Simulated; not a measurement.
**SrO (Fm-3m):La_Sr, thermodynamic levels from a 54-atom cell**

Charge states of La_Sr in SrO (Fm-3m), set against the band edges. Model: a cell of 54 host atoms with 1 Sr taken out and 1 La put in.

Calculated with an electronic-structure code; place-levels on r2SCAN runs: charge-transition levels and formation energies with image-charge correction and potential alignment at the atomic sites; PAW set soft_1.

### 1. Starting point

The cell holds 54 atoms: 26 Sr, 27 O and 1 La. Its edges and angles: a = 10.947 Å, b = 10.947 Å, c = 10.947 Å, α = 60.0°, β = 60.0°, γ = 60.0°. It derives from SrO (space group Fm-3m). Nearest the centre at fractional (0.500, 0.500, 0.500): La27 at 0.00 Å, O30 at 2.58 Å, O36 at 2.58 Å, O52 at 2.58 Å, O48 at 2.58 Å, O46 at 2.58 Å, O34 at 2.58 Å, Sr11 at 3.65 Å.

Known beforehand: the electronic dielectric constant, 3.86, and the static one, 21.43, computed on the host (DFPT, PBEsol, on the r2SCAN cell), and a cell off the functional's own equilibrium shifts the ionic part.

The cell's shortest repeat is 10.9 Å.

### 2. Charge states

Levels follow from differences of total energies between charge states, each relaxed by itself.

Random displacements of about 0.05 Å break the site symmetry at the start, so that the relaxation can reach a distorted minimum if there is one. Forces are taken at one point at (¼, ¼, ¼). The cell holds 1 electron more than the neutral one, with a uniform background that keeps it neutral on the whole.

The sampling was tested on the host first: at the k-points planned (1x1x1 shifted 0.25 0.25 0.25) its energy lies 0.003 eV an atom from the dense-mesh value, under the bound of 0.02 eV set for this test; that bounds the host's error, not the defect's.

One state's input; the others differ in charge, spin, start and seed, and in occupations where the table says so.

qm1.relax/input.yaml

```yaml
crystal:
  lattice:
    - [0.0, 7.74040792, 7.74040792]
    - [7.74040792, 0.0, 7.74040792]
    - [7.74040792, 7.74040792, 0.0]
  atoms:
    - { symbol: Sr, position: [0.16666667, 0.16666667, 0.16666667] }
    - { symbol: O, position: [0.0, 0.0, 0.0] }
[... 6 atom lines left out ...]
    - { symbol: Sr, position: [0.16666667, 0.5, 0.5] }
[... 1 atom line left out ...]
    - { symbol: Sr, position: [0.16666667, 0.5, 0.83333333] }
[... 3 atom lines left out ...]
    - { symbol: Sr, position: [0.16666667, 0.83333333, 0.5] }
[... 2 atom lines left out ...]
    - { symbol: O, position: [0.0, 0.66666667, 0.66666667] }
[... 2 atom lines left out ...]
    - { symbol: Sr, position: [0.5, 0.16666667, 0.5] }
[... 1 atom line left out ...]
    - { symbol: Sr, position: [0.5, 0.16666667, 0.83333333] }
[... 1 atom line left out ...]
    - { symbol: Sr, position: [0.5, 0.5, 0.16666667] }
[... 1 atom line left out ...]
    - { symbol: La, position: [0.5, 0.5, 0.5] }
[... 1 atom line left out ...]
    - { symbol: Sr, position: [0.5, 0.5, 0.83333333] }
    - { symbol: O, position: [0.33333333, 0.33333333, 0.66666667] }
    - { symbol: Sr, position: [0.5, 0.83333333, 0.16666667] }
[... 1 atom line left out ...]
    - { symbol: Sr, position: [0.5, 0.83333333, 0.5] }
    - { symbol: O, position: [0.33333333, 0.66666667, 0.33333333] }
[... 1 atom line left out ...]
    - { symbol: O, position: [0.33333333, 0.66666667, 0.66666667] }
[... 2 atom lines left out ...]
    - { symbol: Sr, position: [0.83333333, 0.16666667, 0.5] }
[... 3 atom lines left out ...]
    - { symbol: Sr, position: [0.83333333, 0.5, 0.16666667] }
[... 1 atom line left out ...]
    - { symbol: Sr, position: [0.83333333, 0.5, 0.5] }
    - { symbol: O, position: [0.66666667, 0.33333333, 0.33333333] }
[... 1 atom line left out ...]
    - { symbol: O, position: [0.66666667, 0.33333333, 0.66666667] }
[... 3 atom lines left out ...]
    - { symbol: O, position: [0.66666667, 0.66666667, 0.33333333] }
[... 1 atom line left out ...]
    - { symbol: O, position: [0.66666667, 0.66666667, 0.66666667] }
  host:
    repeats: [3, 3, 3]
    atoms:
      - { symbol: Sr, position: [0.5, 0.5, 0.5] }
      - { symbol: O, position: [0.0, 0.0, 0.0] }
total_charge: -1
basis:
  ecutwfc: 500
  xc_grid: 2
hamiltonian:
  xc: r2scan
  pseudopotentials: { kind: paw, paw: { folder: soft_1 } }
kpoints:
  mp_grid: { grid: [1, 1, 1], shift: [0.25, 0.25, 0.25] }
scf:
  occupations: { method: fixed }
  max_iter: 80
output:
  forces: true
  charged_corrections:
    epsilon: 3.86
    static_epsilon: 21.43
    defect_position: [0.5, 0.5, 0.5]
relax:
  f_tol: 0.02
  max_steps: 80
  random_displacement: { amplitude: 0.05, seed: 3219 }
checkpoint:
  write: "../qm1.relax.run"
  compress: false
  write_wavefunctions: true
  write_every: 100000
```

Started as:

```sh
dft run input.yaml --threads 8 --pin off --max-ram 15073MiB --backend cpu --events-out ev --progress --plain --runs-dir out
```

The relaxed structure is kept and the sampling changed to a 2×2×2 shifted mesh.

The run of this state that the levels use, under r2SCAN:

qm1.point/input.yaml

```yaml
crystal:
  checkpoint: "../qm1.relax.run"
  host: checkpoint
total_charge: -1
basis:
  ecutwfc: 500
  xc_grid: 2
hamiltonian:
  xc: r2scan
  pseudopotentials: { kind: paw, paw: { folder: soft_1 } }
kpoints:
  mp_grid: { grid: [2, 2, 2], shift: [0.5, 0.5, 0.5] }
scf:
  occupations: { method: fermi_dirac, width: 0.01 }
  max_iter: 80
output:
  forces: true
  eigenvalues: true
  charged_corrections:
    epsilon: 3.86
    static_epsilon: 21.43
    defect_position: [0.5, 0.5, 0.5]
  eigenstates: { localisation: true }
  populations: true
  band_densities: [{ bands: [v1, v1] }, { bands: [c1, c1] }]
  write_density: true
  write_potential: true
  volumetric_format: npy
checkpoint:
  read: "../qm1.relax.run"
  write: "../qm1.point.run"
  compress: false
  write_wavefunctions: false
  write_every: 100000
```

Relaxations under r2SCAN at one point at (¼, ¼, ¼); times on 8 threads of Arm Neoverse V1, shared host:

```tsv
charge	moment (μB)	occupations	outcome	steps	largest displacement against the far atoms (Å)	time
−1	0	fixed	converged	12	0.08	2.3 min
0	1	fixed	converged	8	0.09	3.9 min
+1	0	fixed	converged	4	0.10	58 s
−1	2	fixed	converged	9	0.07	4.5 min
```

Single points under r2SCAN at a 2×2×2 shifted mesh; times on 8 threads of Arm Neoverse V1, shared host:

```tsv
charge	moment (μB)	occupations	outcome	time
−1	0	fermi-dirac	converged	79 s
0	1	fermi-dirac	converged	3.3 min
+1	0	fermi-dirac	converged	72 s
−1	2	fermi-dirac	converged	3.4 min
```

Distances (Å) from La27 to the nearest atoms after relaxation with r2SCAN:

```tsv
charge	moment (μB)	1.	2.	3.	4.	5.	6.
−1	0	O 2.51	O 2.51	O 2.51	O 2.51	O 2.51	O 2.51
−1	2	O 2.51	O 2.51	O 2.54	O 2.54	O 2.54	O 2.54
0	1	O 2.49	O 2.49	O 2.50	O 2.50	O 2.50	O 2.50
+1	0	O 2.48	O 2.48	O 2.48	O 2.48	O 2.48	O 2.48
```

### 3. Placing the levels, r2SCAN

A charged cell interacts with its images and the background, and its potential has another zero than the host's. place-levels removes the first by a point-charge model, screened by the static dielectric constant since the ions have relaxed around the charge, and the second by comparing potentials at atoms far from the defect.

The host is a run of the defect-free crystal in the same cutoffs, grids and k-points, so that basis and sampling errors cancel in part in the differences. Its band edges come from a run of the primitive cell that searches the zone for them. Chemical potentials are energies per atom of Sr (fcc) and La (dhcp), run with the same functional and cutoff.

levels.point.yaml

```yaml
host:
  run: host.point.run
  levels_from: { run: edges.point.run }
states: [qm1.point.run, q0_M1.point.run, qp1.point.run, qm1_M2.point.run]
geometry_from:
  qm1.point.run: qm1.relax.run
  q0_M1.point.run: q0_M1.relax.run
  qp1.point.run: qp1.relax.run
  qm1_M2.point.run: qm1_M2.relax.run
chemical_potentials:
  Sr:
    energy: -3555.131429
    dataset: "<sha256 of the dataset>"
  La:
    energy: -6264.872275
    dataset: "<sha256 of the dataset>"
epsilon: 3.86
static_epsilon: 21.43
vertical:
  - { from: qm1.point.run, to: qm1.point_neutral.run }
  - { from: qp1.point.run, to: qp1.point_neutral.run }
  - { from: qm1_M2.point.run, to: qm1_M2.point_neutral.run }
```

Started as:

```sh
dft place-levels levels.point.yaml -- --threads 8 --pin off --max-ram 15073MiB
```

Numbers of over 12 decimals in the logs are rounded to 6 here.

What it wrote:

```text
[... repeated set-up lines and file paths are left out, and long positions are rounded to six places ...]
(+1/0) 3.849 eV above the valence edge (+3.880 eV without the band-filling correction), in the conduction band
(0/-1) 3.891 eV above the valence edge (+4.048 eV without the band-filling correction), in the conduction band
formation energy of charge +1: -3.535 eV with the Fermi level at the valence edge
formation energy of charge 0: +0.314 eV with the Fermi level at the valence edge
formation energy of charge -1: +4.205 eV with the Fermi level at the valence edge
vertical -1 to 0: no energy, since no alignment is typed
  the change from vertical[0].from (qm1.point.run) to vertical[0].to (qm1.point_neutral.run): by its potential at epsilon 3.86 it stands at 0.501 0.497 0.501, with an rms radius of about 5.9 Å (3.3 3.5 3.3 Å across the planes of the cell's vectors); [...]
vertical +1 to 0: no energy, since no alignment is typed
  the change from vertical[1].from (qp1.point.run) to vertical[1].to (qp1.point_neutral.run): by its potential at epsilon 3.86 it stands at 0.500 0.500 0.500, with an rms radius of about 6.3 Å (3.6 3.6 3.6 Å across the planes of the cell's vectors); [...]
vertical -1 to 0: no energy, since no alignment is typed
  the change from vertical[2].from (qm1_M2.point.run) to vertical[2].to (qm1_M2.point_neutral.run): by its potential at epsilon 3.86 it stands at 0.499 0.500 0.501, with an rms radius of about 4.4 Å (2.7 2.4 2.4 Å across the planes of the cell's vectors); [...]
  edges by r2scan of host.levels_from (edges.point.run), its mesh sampled to repeats of 32.84 Å (the valence edge +0.086 eV and the conduction edge -0.223 eV from those of the host's own run), gap 3.799 eV; the host is sampled to repeats of 21.89 Å
  the defect's cells are sampled to repeats of 21.89 Å, like sampling
  charge +1: -114151.7387 eV with its correction of +0.244 eV, at epsilon 21.43, aligned at sites: +0.1444 eV, mean over 21 atomic sites at or beyond 5.47 Å from the defect at [0.5000, 0.5000, 0.5000], with +0.000000 for the charge's moments and without [...]
  charge 0: +0.000 eV for its dipole among its images, +0.000 omitted
  states[1] (q0_M1.point.run): levels filled in part (TS 0.002 eV): its energy is of no whole electron's
  charge -1: -114128.7789 eV with its correction of -0.078 eV, at epsilon 21.43, aligned at sites: +0.1776 eV, mean over 21 atomic sites at or beyond 5.47 Å from the defect at [0.5000, 0.5000, 0.5000], with +0.000000 for the charge's moments and without [...]
  states[0] (qm1.point.run): levels filled in part (TS 0.002 eV): its energy is of no whole electron's
  charge -1: states[3] (qm1_M2.point.run) stands 0.312 eV higher, with a moment of 2.00 μB against 0.00
  states[3] (qm1_M2.point.run): levels filled in part (TS 0.005 eV): its energy is of no whole electron's
  of states[2] (qp1.point.run): how wide its charge is, is not read beside other atoms or cores, and a band state would take no correction. [...]
  of states[1] (q0_M1.point.run): a band-filling correction moves a carrier to the host's band edge, which changes its energy by -0.031 eV; [...]
  of states[0] (qm1.point.run): it parts from the run at its places by a charge that spreads by about 3.5 Å along one vector (1.5 Å or more is wide), by its potential at epsilon 3.86, taken for that of held ions (one typed too small widens it), where the cell [...]
  of states[3] (qm1_M2.point.run): it parts from the run at its places by a charge that spreads by about 2.7 Å along one vector (1.5 Å or more is wide), by its potential at epsilon 3.86, taken for that of held ions (one typed too small widens it), where the [...]
  vertical[0].from (qm1.point.run): levels filled in part (TS 0.002 eV): its energy is of no whole electron's
  of vertical[0].from (qm1.point.run): it parts from the run at its places by a charge that spreads by about 3.5 Å along one vector (1.5 Å or more is wide), by its potential at epsilon 3.86, taken for that of held ions (one typed too small widens it), where [...]
  of vertical[0].to (qm1.point_neutral.run): its moments are held at its close (magnetization.spin_locking), by a field of 0.076 eV a Bohr magneton, and its energy and levels are of the state that this holds: a run that lets them go can end lower; [...]
  of vertical[1].from (qp1.point.run): it parts from the run at its places by a charge that spreads by about 3.6 Å along one vector (1.5 Å or more is wide), by its potential at epsilon 3.86, taken for that of held ions (one typed too small widens it), where [...]
  vertical[1].to (qp1.point_neutral.run): levels filled in part (TS 0.005 eV): its energy is of no whole electron's
  of vertical[1].to (qp1.point_neutral.run): its moments are held at its close (magnetization.spin_locking), by a field of 0.094 eV a Bohr magneton, and its energy and levels are of the state that this holds: a run that lets them go can end lower; [...]
  vertical[2].from (qm1_M2.point.run): levels filled in part (TS 0.005 eV): its energy is of no whole electron's
  of vertical[2].from (qm1_M2.point.run): its moments are held at its close (magnetization.spin_locking), by a field of 0.250 eV a Bohr magneton, and its energy and levels are of the state that this holds: a run that lets them go can end lower; [...]
  vertical[2].to (qm1_M2.point_neutral.run): levels filled in part (TS 0.003 eV): its energy is of no whole electron's
  of vertical[2].to (qm1_M2.point_neutral.run): its moments are held at its close (magnetization.spin_locking), by a field of 0.072 eV a Bohr magneton, and its energy and levels are of the state that this holds: a run that lets them go can end lower; [...]
```

The job ended after 0.57 s (8 threads of Arm Neoverse V1, shared host).

Levels between the charges placed, in eV above the valence top:

```tsv
	gap (eV)	(+1/0)	(0/−1)
r2SCAN	3.80	3.85	3.89
```

Corrections by state:

```tsv
charge	moment (μB)	image terms and alignment (eV)	band filling (eV)	ε used	over the lowest of its charge, as the program ranks them, band filling apart (eV)
+1	0.0	0.244	-	21.43	0.000
0	1.0	0.000	-0.031	-	0.000
−1	0.0	-0.078	-0.188	21.43	0.000
−1	2.0	-0.064	-	21.43	0.312
```

The charged structures listed were also run neutral, and place-levels reads from each pair, by the potential or the spins, how wide the charge is by which they differ; that can be the carrier of either run.

```tsv
charge	rms radius (Å)	spread where it is widest against the cell (Å)	wide from (Å)	reading
+1	6.3	3.62	1.55	wide
−1	5.9	3.49	1.55	wide
```

The neutral runs of these pairs need not share the spin of the lowest neutral state, and very wide values only mean spread over the cell.

From the program's caveats on the states, each cut to its opening words:

- charge +1: how wide its charge is, is not read beside other atoms or cores, and a band state would take no correction
- charge +1, 0 (1 μB), −1, −1 (2 μB): its alignment with the host at atomic sites is doubtful: the cell is too small to show whether the defect's potential has decayed: take a larger one
- charge 0 (1 μB): a band-filling correction moves a carrier to the host's band edge, which changes its energy by -0.031 eV
- charge 0 (1 μB): its moments are held at its close (magnetization.spin_locking), by a field of 0.087 eV a Bohr magneton, and its energy and levels are of the state that this [...]
- charge 0 (1 μB), −1 (2 μB): flagged: stability check not made
- charge −1: it parts from the run at its places by a charge that spreads by about 3.5 Å along one vector (1.5 Å or more is wide), by its potential at epsilon 3.86, taken [...]
- charge −1: a band-filling correction moves a carrier to the host's band edge, which changes its energy by -0.188 eV
- charge −1: the host's ions (past the first shell or, of a walk that freed a part, those that it held) aren't shown at rest: they stand up to 0.030 Å off their sites, 0.30 [...]
- charge −1 (2 μB): it parts from the run at its places by a charge that spreads by about 2.7 Å along one vector (1.5 Å or more is wide), by its potential at epsilon 3.86, taken [...]
- charge −1 (2 μB): the host's ions (past the first shell or, of a walk that freed a part, those that it held) aren't shown at rest: they stand up to 0.018 Å off their sites, 0.22 [...]
- charge −1 (2 μB): its moments are held at its close (magnetization.spin_locking), by a field of 0.250 eV a Bohr magneton, and its energy and levels are of the state that this [...]

The host's formation energy from the elements is -2.976 eV per atom; it sets how far the chemical potentials can move.

Formation energies (eV), O-rich (Δμ(O) = 0.00 eV, Δμ(Sr) = -5.95 eV, Δμ(La) = 0.00 eV):

```tsv
charge	Fermi level at the valence top	at the conduction bottom
+1	-9.49	-5.69
0	-5.64	-5.64
−1	-1.75	-5.54
```

Formation energies (eV), Sr-rich (Δμ(Sr) = 0.00 eV, Δμ(O) = -5.95 eV, Δμ(La) = 0.00 eV):

```tsv
charge	Fermi level at the valence top	at the conduction bottom
+1	-3.53	0.26
0	0.31	0.31
−1	4.21	0.41
```

### 4. The same at the relaxations' own k-points

The relaxations' own energies give the levels at their sampling, for comparison.

levels.relax_mesh.yaml

```yaml
host:
  run: host.relax.run
  levels_from: { run: edges.relax.run }
states: [qm1.relax.run, q0_M1.relax.run, qp1.relax.run, qm1_M2.relax.run]
chemical_potentials:
  Sr:
    energy: -3555.131429
    dataset: "<sha256 of the dataset>"
  La:
    energy: -6264.872275
    dataset: "<sha256 of the dataset>"
```

Started as:

```sh
dft place-levels levels.relax_mesh.yaml -- --threads 8 --pin off --max-ram 15073MiB
```

What it wrote:

```text
[...]
formation energy of charge +1: -3.545 eV with the Fermi level at the valence edge
formation energy of charge 0: +0.315 eV with the Fermi level at the valence edge
formation energy of charge -1: +4.264 eV with the Fermi level at the valence edge
  edges by r2scan of host.levels_from (edges.relax.run), its mesh sampled to repeats of 32.84 Å (the valence edge +0.075 eV and the conduction edge -0.477 eV from those of the host's own run), gap 3.799 eV; the host is sampled to repeats of 10.95 Å
[... the lines on each state left out ...]
```

The job ended after 0.19 s (8 threads).

Levels between neighbouring charges, in eV above the valence top:

```tsv
	gap (eV)	(+1/0)	(0/−1)
one point at (¼, ¼, ¼)	3.80	3.86	3.95
a 2×2×2 shifted mesh	3.80	3.85	3.89
```

Going from one point at (¼, ¼, ¼) to a 2×2×2 shifted mesh moves formation energies against the elements by up to 0.06 eV; band-filling terms, which differ between samplings, are in these energies.

### 5. Outcome

| Item | Value |
| --- | --- |
| gap of the host | 3.80 eV (r2SCAN) |
| level (plus 1/0) | 3.85 eV above the valence top, past the conduction bottom (3.88 eV above the valence top without the band-filling term) |
| level (0/minus 1) | 3.89 eV above the valence top, past the conduction bottom (4.05 eV above the valence top without the band-filling term) |
| lowest of the charges placed, just above the valence top (0.02 eV) | +1 |
| lowest of the charges placed, just below the conduction bottom (0.02 eV) | +1 |
| lowest formation energy at mid-gap of the charges run, O-rich | -7.59 eV |
| lowest formation energy at mid-gap of the charges run, Sr-rich | -1.64 eV |

Of the charges placed (−1, 0 and +1), +1 is the lowest from 0.02 eV above the valence top to 0.02 eV below the conduction bottom, a gap of 3.80 eV. Charges above +1 were not placed, so these runs say nothing of levels that involve them. States placed: +1 at 0 μB; 0 at 1 μB; −1 at 0 μB and 2 μB. Other spin states or structures, where not listed, weren't placed. The program finds carriers beyond a band edge of the host and adds a band-filling term at charge −1 (-0.19 eV) and 0 (-0.03 eV); steps to such a charge show no bound level, and a defect level inside a band would be read the same way. La is taken at its element; compounds, which aren't counted here, bound the chemical potentials and would shift these formation energies. The lowest formation energy (O-rich) is negative across the gap, so the defect would form by itself: these chemical potentials lie beyond what competing compounds allow, or the host is unstable against it. Going from one point at (¼, ¼, ¼) to a 2×2×2 shifted mesh moves formation energies against the elements by up to 0.06 eV; band-filling terms, which differ between samplings, are in these energies. The program doubts the alignment of potentials for at least one state, a sign that the cell is small. Limits: r2SCAN makes the gap too small and tends to spread out bound carriers; where a gas molecule sets a chemical potential or the host's formation energy, its binding is uncorrected; spin–orbit coupling, which can matter with heavy atoms, is left out; force components of up to 0.17 eV/Å remain in a run at the final settings.

[Logs are printed without paths, hosts, clocks, repeated set-up lines and the standing remarks that a program may print on its own settings, such as how far it seeks lower states.]

[Hosts, paths, dates, database ids (printed as entryN), source tags and the programs' standing remarks are cut or masked in the printed files.]

[Where a table of states has a column of steps, it counts the stored structures, which are thinned; the runs took as many ionic steps or more.]

[A defect's name tells the site on which it was built; relaxed atoms can leave that site.]

[For some hosts the program warned that the k-mesh of the response run may be too coarse for force constants and the static dielectric constant; such warnings are not shown here.]
